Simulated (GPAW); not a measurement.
Consider TaSe2 (R3m).

```cif
data_structure
_symmetry_space_group_name_H-M 'P 1'
_symmetry_Int_Tables_number 1
_cell_length_a 7.0310
_cell_length_b 7.0310
_cell_length_c 7.0310
_cell_angle_alpha 28.587
_cell_angle_beta 28.587
_cell_angle_gamma 28.587
_cell_volume 70.35
loop_
_atom_site_label
_atom_site_type_symbol
_atom_site_fract_x
_atom_site_fract_y
_atom_site_fract_z
_atom_site_occupancy
Ta1 Ta 0.99994 0.99994 0.99994 1
Se2 Se 0.58417 0.58417 0.58417 1
Se3 Se 0.74889 0.74889 0.74889 1
```

Absorber: atom 2, with 3 Ta at 2.61 Å (pyramidal, site symmetry 3m). Method: GPAW, LDA, excited-electron core hole (neutral cell), 9-atom cell with 6.0 Å between holes, 4×4×3 k points, dipole transitions, Gaussian full width 2.33 eV up to 4 eV, rising linearly to 3.5 eV at 25 eV, without spin-orbit coupling.

Q: Predict the near-edge structure at the Se K edge.

Main maxima up to 30 eV above the zero (height): 3.0 eV (1.69), 11.4 eV (1.35) and 25.4 eV (0.99). A K edge sees empty p states; the first features are Se p mixed into the empty d states of the Ta neighbours, and the broad ones above probably into the cations' higher empty bands. 

The Se K spectrum (energy from the lowest empty level; intensity scaled to a mean of 1 over the first 20 eV; polarised curves are means over the symmetry-equivalent atoms):

```csv
E (eV),isotropic,ε ⊥ c,ε ∥ c
-2.00,0.01,0.01,0.01
-1.25,0.02,0.02,0.02
-0.50,0.06,0.06,0.06
0.25,0.17,0.19,0.12
1.00,0.47,0.56,0.28
1.75,1.05,1.25,0.65
2.50,1.58,1.80,1.15
3.25,1.66,1.76,1.44
4.00,1.35,1.34,1.37
4.75,0.99,0.92,1.13
5.50,0.76,0.65,0.97
6.25,0.71,0.58,0.98
7.00,0.81,0.66,1.11
7.75,0.97,0.82,1.28
8.50,1.10,0.98,1.34
9.25,1.17,1.13,1.26
10.00,1.24,1.29,1.14
10.75,1.32,1.41,1.13
11.50,1.35,1.43,1.20
12.25,1.31,1.34,1.24
13.00,1.19,1.20,1.16
13.75,1.03,1.05,1.00
14.50,0.90,0.92,0.84
15.25,0.80,0.84,0.73
16.00,0.76,0.80,0.68
16.75,0.76,0.81,0.68
17.50,0.79,0.82,0.72
18.25,0.81,0.83,0.77
19.00,0.82,0.82,0.82
19.75,0.82,0.80,0.84
20.50,0.82,0.81,0.85
21.25,0.84,0.82,0.88
22.00,0.86,0.83,0.92
22.75,0.89,0.85,0.97
23.50,0.93,0.89,1.00
24.25,0.96,0.94,1.01
25.00,0.98,0.97,1.00
25.75,0.99,0.99,0.97
26.50,0.97,0.99,0.93
27.25,0.96,0.98,0.91
28.00,0.94,0.96,0.90
28.75,0.93,0.93,0.93
29.50,0.92,0.90,0.97
30.25,0.92,0.88,1.01
31.00,0.93,0.88,1.04
31.75,0.95,0.90,1.05
```

The script folds with a Gaussian, whereas the core hole's own line is a Lorentzian, so the onset is too steep and the first peak too high. The primitive cell holds an odd number of electrons, so a spin-paired run has to come out metallic; that is right for a metal, but some such compounds are magnetic or distorted insulators. The crystal has 2 inequivalent Se sites and not all are shown here, while a measurement adds them all. The holes are only 6.0 Å apart, so the shape is probably not converged with cell size; no larger cell was run here. The structure is a computed Materials Project entry and may be a hypothetical form.

Measured cost of the runs behind these results (GPAW, LDA, TaSe2, cutoff 430 eV), all on 2 MPI ranks of Arm Neoverse V1, shared host:

| run | atoms | k-mesh | spectrum's k-mesh | empty bands | core hole | wall time |
| --- | --- | --- | --- | --- | --- | --- |
| SCF | 3 | 8×8×8 | – | – | – | 2.8 min |
| core-level spectrum | 9 | 3×3×3 | 4×4×3 | 143 | XCH | 6.2 min |

[Banner, clock and machine lines of the logs are left out without a mark of their own.]

[Logs are printed without paths, hosts, clocks, repeated set-up lines and the standing remarks that a program may print on its own settings, such as how far it seeks lower states.]

[Hosts, paths, dates, database ids (printed as entryN), source tags and the programs' standing remarks are cut or masked in the printed files.]

[Lists of maxima count a maximum above −3 eV only where it reaches 4 % of the highest in the window and stands out from its surroundings by 2 % of it (1.5 % where it reaches 55 %); shoulders and weaker maxima are passed over, and of the rest the first, up to two pre-edge ones and the few strongest are named.]
